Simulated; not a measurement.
# LaZn (Pm-3m): from the cell to its phonons, part 2 of 2

How does LaZn (Pm-3m) vibrate, and is this structure a minimum?

DFT PBEsol, scalar-relativistic, plane waves, PAW; PAW set soft_1.

So far. Step 3 (Tight relaxation): The forces vanish by symmetry and the pressure is 0.009 GPa, within the tolerances set. The cell now holds 25.08 Å³/atom. The relaxed cell has a = 3.688 Å (conventional setting).

## 4. Modes at Γ

The zone centre comes first: it holds the modes that light can see, as far as symmetry allows. No field response is asked, since the mesh shows no gap.

Contents of input.yaml:

```yaml
crystal:
  lattice:
    - [3.6880917547, 0.0, 0.0]
    - [0.0, 3.6880917547, 0.0]
    - [0.0, 0.0, 3.6880917547]
  atoms:
    - { symbol: La, position: [0.5, 0.5, 0.5] }
    - { symbol: Zn, position: [0.0, 0.0, 0.0] }
kpoints:
  mp_grid: { grid: [12, 12, 12] }
hamiltonian:
  xc: pbesol
  pseudopotentials: { kind: paw, paw: { folder: soft_1 }, xc_functional: pbe }
scf:
  occupations: { method: methfessel_paxton, width: 0.2 }
output:
  eigenvalues: true
phonons:
  method: dfpt
```

The run is started by

```
$ dft run input.yaml --threads 4 --pin off --max-ram 10240MiB --backend cpu --events-out ev --progress --plain --runs-dir out
```

Numbers of over 12 decimals in the logs are rounded to 6 here.

Output:

```text
[...]
Crystal: 2 atoms, lattice volume = 50.166 Å³
Basis set: ecut = 420 eV, 949 PW (Γ), exchange–correlation on 50×50×50 points (8 copies of the dense FFT grid, shifted against one another)
Bands: 16, of which v1, the nominal top of the filled ones, is band 12 counted from 1 (11 counted from 0)
Symmetry: 48 space group operations
k-points: 196 of 1728 (irreducible under 8 space group operations, time reversal used)
[...]
SCF iter   1: F=—  HF=-9444.244748 eV  |F-HF|=—  |Δ(HF+E_count)|=         —  Δρ=1.17e-1  dr2=5.95e0  ethr=3.10e-3  ⟨swp⟩=4.7  Hψ=15328  notcnv=0
[...]
SCF iter  11: F=-9442.936809 eV  HF=-9442.936809 eV  |F-HF|=1.82e-12  |Δ(HF+E_count)|=  5.46e-12  S|Δr|=    0.00e0  Δρ=4.21e-8  dr2=2.72e-13  ethr=1.00e-12  ⟨swp⟩=6.5  Hψ=16447  notcnv=0
SCF 1 converged in 11 iterations: F = -9442.936809 eV  dr2 = 2.72e-13
[...]
DFPT response loops at Γ: preconditioner auto → Kerker (q_TF=auto, 2.396 Å⁻¹) (partly filled bands, converged f_vac=0.000); β = 1.00, the filter's whole step (`scf.mixing.beta` (0.50) is not read by the response loops under this deck's `scf.mixing.preconditioner`; to damp them name `kerker` or `kerker_dos`, under which they read `scf.mixing.beta`, and type it under 1.00, their step now; both keys bind the ground state too); Broyden in place of MSR1
SCF converged after 11 iterations
[...]
Free energy (F): -9442.936809 eV
[...]
Internal energy: -9442.940857 eV  (E = F + TS)
E sigma→0 (E₀):  -9442.937821 eV
Entropy (-TS):   0.004048 eV (2.024 meV/atom)
Fermi energy:    11.215859 eV
Step filling:    the computed levels leave a gap of 0.0000 eV = 0.0 smearing widths at the electron count; against every level under it full and every level over it empty, smearing changes F+E_penalty+E_count by +2.359 meV and its σ→0 estimate by +1.347 meV
[...]
--- Band table (eV; the first three rows and the last of 196) ---
  k-point 0: bands = [... 8 lower, 4.2985, 5.0435, 10.7666, 10.7666, 13.0162, 13.0162, 13.0162, 13.1649]
  k-point 1: bands = [... 8 lower, 4.2993, 5.1657, 10.7934, 10.8391, 12.9454, 13.0049, 13.0049, 13.1504]
  k-point 2: bands = [... 8 lower, 4.3017, 5.5099, 10.8702, 10.9457, 12.7758, 12.9594, 12.9594, 13.1074]
  k-point 195: bands = [... 8 lower, 4.4278, 8.9708, 8.9708, 8.9708, 9.6211, 13.2033, 13.2033, 13.2033]
--- Phonons (Γ-DFPT): 2 representative perturbations + reference, on 196 of 1728 k-points (Σ response iterations 6) ---
  k mesh reduced under 8 symmetry operations, with k and −k counted as one. Each operation leaves every solved perturbation unchanged. A smaller set is not used because it would not reduce the number of displacements times k-points to solve
  ASR residual: 1.015e-4 → 0.000e0 eV/Å²; symmetrization residual: 6.309e-6 eV/Å²
  ASR residual per site (eV/Å²): 3.69e-5 1.02e-4
  Γ frequencies (cm⁻¹): 0.00 0.00 0.00 120.94 120.94 120.94
  non-analytic LO–TO correction: not included (Born effective charges unavailable; polar crystals: no LO–TO splitting at Γ)
```

Run time: 17 s. Hardware: 4 threads of Arm Neoverse V1, shared host; peak memory 0.87 GiB; 61 s of CPU time.

This step gave:

* sum-rule residual before enforcement: 1.02e-4 eV/Å²
* point group: m-3m
* highest optical mode at the zone centre (no LO-TO term): 120.9 cm⁻¹
* lowest optical zone-centre mode: 120.9 cm⁻¹

Patterns of degenerate modes are one choice out of their space. The modes at Γ (shares of kinetic energy by element, %):

```tsv
mode	frequency (cm⁻¹)	symmetry	La %	Zn %
1	0.0	acoustic	68	32
2	0.0	acoustic	68	32
3	0.0	acoustic	68	32
4	120.9	T1u	32	68
5	120.9	T1u	32	68
6	120.9	T1u	32	68
```

Displacements in mode 6 (120.9 cm⁻¹), the largest set to 1:
```
La1  0.00  0.00 -0.47
Zn2  0.00  0.00  1.00
```

Before it was imposed, the acoustic sum rule was missed by 1.0e-4 eV/Å². Small misses are needed for a sound result but don't prove that mesh and cutoff are converged. The lowest optical mode is real, 121 cm⁻¹.

## 5. Phonons on a q mesh

Stability and thermal properties need the whole zone. Linear response on a 4×4×4 q mesh gives force constants as far as a supercell of that size would.

Edit input.yaml of step 4 so:

```diff
@@ -19 +19,8 @@
   method: dfpt
+  qmesh: [4, 4, 4]
+  temperatures: { t_max: 1000, t_step: 50 }
+  qpath:
+    path:
+      - [[0.0, 0.0, 0.0], [0.0, 0.5, 0.0], [0.5, 0.5, 0.0], [0.0, 0.0, 0.0], [0.5, 0.5, 0.5], [0.0, 0.5, 0.0]]
+      - [[0.5, 0.5, 0.5], [0.5, 0.5, 0.0]]
+    npoints: 10
```

Output:

```text
[...]
Crystal: 2 atoms, lattice volume = 50.166 Å³
Basis set: ecut = 420 eV, 949 PW (Γ), exchange–correlation on 50×50×50 points (8 copies of the dense FFT grid, shifted against one another)
Bands: 16, of which v1, the nominal top of the filled ones, is band 12 counted from 1 (11 counted from 0)
Symmetry: 48 space group operations
k-points: 84 of 1728
[...]
SCF iter   1: F=—  HF=-9444.244704 eV  |F-HF|=—  |Δ(HF+E_count)|=         —  Δρ=1.17e-1  dr2=5.95e0  ethr=3.10e-3  ⟨swp⟩=4.7  Hψ=6545  notcnv=0
[...]
SCF iter  11: F=-9442.936809 eV  HF=-9442.936809 eV  |F-HF|=5.46e-12  |Δ(HF+E_count)|=  7.28e-12  S|Δr|=    0.00e0  Δρ=3.91e-8  dr2=2.34e-13  ethr=1.00e-12  ⟨swp⟩=6.4  Hψ=7033  notcnv=0
SCF 1 converged in 11 iterations: F = -9442.936809 eV  dr2 = 2.34e-13
[...]
phonons: the bands overlap, so this run is a metal and interpolates without the dipole-dipole term. If the crystal is really an insulator or semiconductor, its LO-TO splitting is missing
NSCF: frozen V_eff on 84 k-points
[...]
DFPT response loops at q = (0, 0, 0) (fractional): preconditioner auto → Kerker (q_TF=auto, 2.396 Å⁻¹) (partly filled bands, converged f_vac=0.000); β = 1.00, the filter's whole step (`scf.mixing.beta` (0.50) is not read by the response loops under this deck's `scf.mixing.preconditioner`; to damp them name `kerker` or `kerker_dos`, under which they read `scf.mixing.beta`, and type it under 1.00, their step now; both keys bind the ground state too); Broyden in place of MSR1
[...]
SCF converged after 11 iterations
[...]
Free energy (F): -9442.936809 eV
[...]
Internal energy: -9442.940857 eV  (E = F + TS)
E sigma→0 (E₀):  -9442.937821 eV
Entropy (-TS):   0.004048 eV (2.024 meV/atom)
Fermi energy:    11.215859 eV
[...]
--- Band table (eV; the first three rows and the last of 84) ---
  k-point 0: bands = [... 8 lower, 4.2985, 5.0435, 10.7666, 10.7666, 13.0162, 13.0162, 13.0162, 13.1649]
  k-point 1: bands = [... 8 lower, 4.2993, 5.1657, 10.7934, 10.8391, 12.9454, 13.0049, 13.0049, 13.1504]
  k-point 2: bands = [... 8 lower, 4.3017, 5.5099, 10.8702, 10.9457, 12.7758, 12.9594, 12.9594, 13.1074]
  k-point 83: bands = [... 8 lower, 4.4278, 8.9708, 8.9708, 8.9708, 9.6211, 13.2033, 13.2033, 13.2033]
--- Phonons (Γ-DFPT): 2 representative perturbations + reference (Σ response iterations 6) ---
  ASR residual: 9.731e-5 → 0.000e0 eV/Å²; symmetrization residual: 6.749e-6 eV/Å²
  ASR residual per site (eV/Å²): 2.33e-5 9.73e-5
  Γ frequencies (cm⁻¹): 0.00 0.00 0.00 120.94 120.94 120.94
--- Phonons (arbitrary-q DFPT): 10 irreducible q on the 4×4×4 mesh ---
  q = [0.0000, 0.0000, 0.0000] (star 1, of the zone-centre solve; hermiticity 5.64e-6, symmetrization 2.37e-12): -0.00 -0.00 0.00 120.94 120.94 120.94
  q = [0.0000, 0.0000, 0.2500] (star 6, 4 solved perturbations in 1848 linear systems a pass and spin channel, the states on 588 of 1728 k-point pairs; hermiticity 2.12e-6, symmetrization 3.35e-13): 52.00 52.00 64.65 119.55 119.55 122.51
[...]
q = [0.0000, 0.2500, -0.5000] (star 12, 6 solved perturbations on 588 of 1728 k-point pairs; hermiticity 2.36e-6, symmetrization 1.62e-13): 50.80 66.00 71.90 108.30 121.05 123.04
[...]
sum rule: each row above includes the acoustic sum rule's correction from the zone centre's row sums; it moved no ω² by more than (0.64 cm⁻¹)²
  mesh force constants: q→R imaginary residual 2.87e-18; ASR residual 9.731e-5 → 0.000e0 eV/Å²; symmetrization residual 4.441e-15 eV/Å²
  interpolated dispersion: 62 rows × 6 modes
  density of states and harmonic sums: on the 20×20×20 q-mesh, interpolated from the force constants of a 4×4×4 supercell (no non-analytic term)
  largest difference from the sums on the solved wave vectors: F 4.29e-2 eV, S 5.45e-5 and C_V 1.17e-5 eV/K
  zero-point energy: 0.033857 eV/cell   skipped modes (ω ≤ 0): 9, of them read as no rigid motion or as one in doubt: 6 (5.250e-3 modes/cell left out, lowest -12.65 cm⁻¹)   left out of the sums: 9.37e-4 of the cell's modes: C_V's classical limit lies that fraction below 3 k_B per atom; for a crystal, a wire or a layer, F and S can be off by more, and a phonons.interpolated_qmesh denser along its periods is the remedy for the sampling
```

The job ended after 7.9 min (4 threads; peak memory 2.5 GiB; 31 min of CPU time).

This step gave:

- sum-rule residual before enforcement: 9.73e-5 eV/Å²
- lowest frequency on the path: -12.65 cm⁻¹
- highest frequency on the path or at a solved wavevector: 135.7 cm⁻¹
- lowest mode on the q mesh (acoustic modes at Γ apart): -12.65 cm⁻¹

Frequencies (cm⁻¹) solved at each irreducible wavevector; negative means imaginary. Frequencies by wavevector, by row:

```tsv
q in reciprocal lattice units	star	mode 1	mode 2	mode 3	mode 4	mode 5	mode 6
0 0 0	1	0	0	0	120.9	120.9	120.9
0 0 0.25	6	52	52	64.7	119.5	119.5	122.5
0 0 -0.5	3	82.6	82.6	89.9	108.3	108.3	108.7
0 0.25 0.25	12	34.1	58.5	94.9	105	114.7	123.5
0 0.25 -0.5	12	50.8	66	71.9	108.3	121	123
0 -0.5 -0.5	3	-12.7	-12.7	64	106.2	133.6	133.6
0.25 0.25 0.25	8	63.9	63.9	71.9	114.8	120.4	120.4
0.25 0.25 -0.5	12	44.2	70.8	99	100.8	120.7	129.1
0.25 -0.5 -0.5	6	57	57	89.6	107.9	135.3	135.3
-0.5 -0.5 -0.5	1	102.5	102.5	102.5	120.2	120.2	120.2
```

Interpolated from a 4×4×4 q mesh. Phonon branches along the path, in cm⁻¹:

```tsv
point	branch 1	branch 2	branch 3	branch 4	branch 5	branch 6
Γ	0	0	0	121	121	121
halfway	52	52	65	120	120	122
X	83	83	90	108	108	109
halfway	51	66	72	108	121	123
M	-13	-13	64	106	134	134
halfway	34	58	95	105	115	123
Γ	0	0	0	121	121	121
halfway	64	64	72	115	120	120
R	102	102	102	120	120	120
halfway	44	71	99	101	121	129
X	83	83	90	108	108	109
jump to R	102	102	102	120	120	120
halfway	57	57	90	108	135	135
M	-13	-13	64	106	134	134
```

The phonon branches as a text plot (rows in cm⁻¹):

```
    133 |            *****                  *    ***       ******
    126 |           **   *****             * *  ******
    120 |******    *      *   *******************   * *   *
    114 |     *   **       ****      ** *        *   ***
    108 |      ************  *         *          *    *** ******
    102 |                                    **********   * *
     96 |                    *                  *    *    *
     89 |      ***                          **        * **   *
     83 |      ****        ** *        *   *     *    ****
     77 |     *   **                 **           *  *  *  *
     71 |    **   * *                   *** *      **  *    * **
     65 |   *        ********  *        *         *             *
     58 |    *     *         *      *    ***          *      *
     52 |   *       *         *        *           *
     46 |  *             *      *                   **
     40 |           **         *     **
     34 |  *               ****                               *
     27 | *          **   *    **  **
     21 | *             *       **                             *
     15 |*            *  *       * *
      9 |*
      3 |                         *
     -3 |               *                                       *
    -10 |              *
         Γ      X      M          Γ            R        X|R     M
```

The phonon density of states has structure finer than the step of the table below, so its rows give means over 5 cm⁻¹, whole bins alone (the curve runs from -13 to 135 cm⁻¹). Peaks (cm⁻¹: height): 67.0: 0.0597, 107.0: 0.193, 123.0: 0.183.

Tetrahedra on a 20×20×20 mesh, mean over bins of 2 cm-1. Interpolated from a 4×4×4 q mesh. The phonon density of states by wavenumber; means over each step:

```tsv
wavenumber (cm⁻¹)	phonon density of states (1/cm⁻¹/cell)
-10	8.2e-5
-5	2.9e-4
0	4.6e-4
5	7.0e-4
10	0.00128
15	0.00276
20	0.00510
25	0.00861
30	0.0145
35	0.0256
40	0.0352
45	0.0470
50	0.0474
55	0.0417
60	0.0421
65	0.0554
70	0.0548
75	0.0444
80	0.0485
85	0.0555
90	0.0429
95	0.0142
100	0.0106
105	0.0749
110	0.110
115	0.0841
120	0.119
125	0.111
130	0.0754
```

The partial phonon density of states has structure finer than the step of the table below, so its rows give means over 5 cm⁻¹, whole bins alone (the curve runs from -20.3 to 149 cm⁻¹). Peaks (cm⁻¹: height): La 66.1: 0.0479, 85.2: 0.0438, 122.5: 0.0570; Zn 44.7: 0.0227, 107.6: 0.114, 121.5: 0.0808.

Phonopy on the run's constants, 15x15x15 mesh, Gaussian sigma 2.0 cm-1. Interpolated from a 4×4×4 q mesh. Partial phonon density of states against wavenumber; means over each step; values in 1/cm⁻¹/cell:

```tsv
wavenumber (cm⁻¹)	La	Zn
-15	4.6e-5	5.8e-5
-10	2.5e-4	3.0e-4
-5	4.3e-5	4.2e-5
0	9.2e-5	4.4e-5
5	1.0e-4	1.1e-4
10	8.6e-4	9.6e-4
15	0.00219	0.00204
20	0.00289	0.00256
25	0.00332	0.00259
30	0.0104	0.00893
35	0.0138	0.0106
40	0.0183	0.0137
45	0.0285	0.0210
50	0.0260	0.0186
55	0.0254	0.0168
60	0.0259	0.0152
65	0.0402	0.0178
70	0.0353	0.0143
75	0.0354	0.0145
80	0.0334	0.0118
85	0.0414	0.0132
90	0.0320	0.00876
95	0.0131	0.00456
100	0.00402	0.0102
105	0.00787	0.0694
110	0.0177	0.0873
115	0.0270	0.0576
120	0.0461	0.0724
125	0.0509	0.0575
130	0.0396	0.0328
135	0.0174	0.0136
140	6.7e-4	5.2e-4
145	3.0e-7	3.0e-7
```

Second derivatives of the energy by pair, one row for each kind of neighbour of each atom listed. Each entry sums the pair over the periodic images of the supercell that the q mesh stands for, and in a polar crystal it holds the long-range dipole part too. Force constants by pair, by row:

```tsv
atom	neighbour	distance (Å)	third of the trace (eV/Å²)	along the pair's line (eV/Å²)
La1	itself	0	4.201	–
La1	Zn	3.194	-0.3047	-1.051
La1	La	3.688	-0.2967	-0.7051
La1	La	5.216	0.056	0.1244
La1	Zn	6.116	-0.0052	0.0209
La1	La	6.388	-0.0648	-0.2018
La1	La	7.376	-0.0136	-0.0312
Zn2	itself	0	2.479	–
Zn2	La	3.194	-0.3047	-1.051
Zn2	Zn	3.688	0.0346	0.1322
Zn2	Zn	5.216	0.0093	-0.0309
Zn2	La	6.116	-0.0052	0.0209
Zn2	Zn	6.388	-0.0317	-0.0505
Zn2	Zn	7.376	0.0066	-0.0015
```

Symmetry leaves 10 wavevectors to solve. The lowest mode among them, the acoustic zeros apart, lies at q = (0, -0.5, -0.5) and is imaginary, 12.7i cm⁻¹, so the energy falls along it.

## 6. Isotope substitution

An isotope changes the mass and not the force constants, so no new electronic calculation is needed; the shifts show which modes move this element.

The same force constants with the mass of Zn changed from 65.380 to 67.925 u (phonopy, no LO-TO term). Both lists are sorted by frequency; levels can cross, so a row need not hold one and the same mode. Modes under 3 cm⁻¹ are left out. Isotope shifts, by row:

```tsv
q	rank	natural mass (cm⁻¹)	changed mass (cm⁻¹)
0 0 0	4	120.9	119.4
0 0 0	5	120.9	119.4
0 0 0	6	120.9	119.4
0 0 0.25	1	52	51.73
0 0 0.25	2	52	51.73
0 0 0.25	3	64.65	64.22
0 0 0.25	4	119.5	117.9
0 0 0.25	5	119.5	117.9
0 0 0.25	6	122.5	121
0 0 -0.5	1	82.59	82.59
0 0 -0.5	2	82.59	82.59
0 0 -0.5	3	89.9	89.9
0 0 -0.5	4	108.3	106.2
0 0 -0.5	5	108.3	106.2
0 0 -0.5	6	108.7	106.7
0 0.25 0.25	1	34.09	33.82
0 0.25 0.25	2	58.47	58.29
0 0.25 0.25	3	94.87	94.86
0 0.25 0.25	4	105	103
0 0.25 0.25	5	114.7	112.8
0 0.25 0.25	6	123.5	122.1
```

A mode of this element alone would shift by -1.89 %. The highest zone-centre frequency without the field goes from 120.9 to 119.4 cm⁻¹ (-1.3 %). The product of the frequency ratios over all optical modes at Γ is 0.962; the product rule, (m/m′)^(3k/2) (M′/M)^(3/2) with k = 1 such atoms and M the mass of the cell, gives 0.962.

## 7. Outcome

```
space group after relaxation (within 0.01 Å)            : Pm-3m
volume per atom                                         : 25.1 Å³
electronic character                                    : no gap on this mesh
highest optical mode at the zone centre (no LO-TO term) : 121 cm⁻¹
lowest optical zone-centre mode                         : 121 cm⁻¹
lowest mode on the q mesh (acoustic modes at Γ apart)   : -12.7 cm⁻¹
highest frequency on the path or at a solved wavevector : 136 cm⁻¹
imaginary modes on the 4×4×4 q mesh                     : yes
```

**Reading.** Modes are clearly imaginary (beyond 10i cm⁻¹) at 1 of the 10 irreducible wavevectors, most at q = (0, -0.5, -0.5) (12.7i cm⁻¹), so this structure is not a minimum of the energy. The optical modes at Γ form one degenerate level at 121 cm⁻¹. The highest mode in this list at Γ, 120.9 cm⁻¹, has its largest share on Zn (68 % of the kinetic energy). With no gap, or one that is small against the smearing, the frequencies hang on the k mesh and the smearing, most of all near Kohn anomalies. The phonon runs are without spin polarisation, although the cell has an odd electron count. Spin-orbit coupling is left out, which can matter for the heavy elements here. The PAW files were made for PBE and serve the other functionals too. These are harmonic frequencies at zero temperature: anharmonic shifts, linewidths and thermal expansion are left out.

[Logs are printed without paths, hosts, clocks, repeated set-up lines and the standing remarks that a program may print on its own settings, such as how far it seeks lower states.]

[Hosts, paths, dates, database ids (printed as entryN), source tags and the programs' standing remarks are cut or masked in the printed files.]
